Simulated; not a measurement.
All by the program, PBE, independent particles, without spin-orbit coupling, without spin polarisation; meshes and broadenings differ.

**Question.** Order these by static polarisability along x, highest first.
A. GeSe sheet (Pmn2_1), 4.3 Å² an atom
B. GaSe sheet (C2/m), 4.8 Å² an atom
C. Ga2SeS sheet (P3m1), 3.0 Å² an atom
D. WSeS sheet (P3m1), 3.1 Å² an atom

**Answer.** A (9.19 Å), D (7.15 Å), C (4.50 Å), B (3.38 Å).

For reference: GaSe sheet, least direct gap 2.08 eV, static polarisability 3.38 Å, strongest peak along the first axis at 3.19 eV; Ga2SeS sheet, least direct gap 2.13 eV, static polarisability 4.50 Å, strongest peak along the first axis at 4.16 eV; GeSe sheet, least direct gap 1.20 eV, static polarisability 9.19 Å, strongest peak along the first axis at 2.27 eV; WSeS sheet, least direct gap 1.69 eV, static polarisability 7.15 Å, strongest peak along the first axis at 3.05 eV.

Note: cells built here by substitution need not match a known phase.

Measured cost of this study's runs, whether or not they are used above (PBE, cutoff 420 eV), on shared hosts:

| run | formula | atoms | k-mesh | dense mesh | hardware | wall time |
| --- | --- | --- | --- | --- | --- | --- |
| cell relaxation | GaSe | 4 | 7×7×1 | – | 4 threads of Intel Xeon Platinum 8488C (Sapphire Rapids) | 38 s |
| SCF and bands | GaSe | 4 | 8×8×1 | – | 4 threads of Intel Xeon Platinum 8488C (Sapphire Rapids) | 9.3 s |
| SCF and optical response | GaSe | 4 | 8×8×1 | 14×14×1 | 4 threads of Intel Xeon Platinum 8488C (Sapphire Rapids) | 76 s |
| cell relaxation | Ga2SeS | 4 | 8×8×1 | – | 4 threads of AMD EPYC 9R45 (Zen 5) | 4.6 s |
| SCF and bands | Ga2SeS | 4 | 8×8×1 | – | 4 threads of AMD EPYC 9R45 (Zen 5) | 3.5 s |
| SCF and optical response | Ga2SeS | 4 | 8×8×1 | 15×15×1 | 4 threads of AMD EPYC 9R45 (Zen 5) | 28 s |
| cell relaxation | GeSe | 4 | 6×7×1 | – | 4 threads of Intel Xeon Platinum 8488C (Sapphire Rapids) | 48 s |
| SCF and bands | GeSe | 4 | 6×7×1 | – | 4 threads of Intel Xeon Platinum 8488C (Sapphire Rapids) | 8.8 s |
| SCF and optical response | GeSe | 4 | 6×7×1 | 12×12×1 | 4 threads of Intel Xeon Platinum 8488C (Sapphire Rapids) | 69 s |
| cell relaxation | WSeS | 3 | 9×9×1 | – | 4 threads of Intel Xeon Platinum 8375C at 2.90GHz (Ice Lake) | 12 s |
| SCF and bands | WSeS | 3 | 9×9×1 | – | 4 threads of Intel Xeon Platinum 8375C at 2.90GHz (Ice Lake) | 6.5 s |
| SCF and optical response | WSeS | 3 | 9×9×1 | 18×18×1 | 4 threads of Intel Xeon Platinum 8375C at 2.90GHz (Ice Lake) | 40 s |
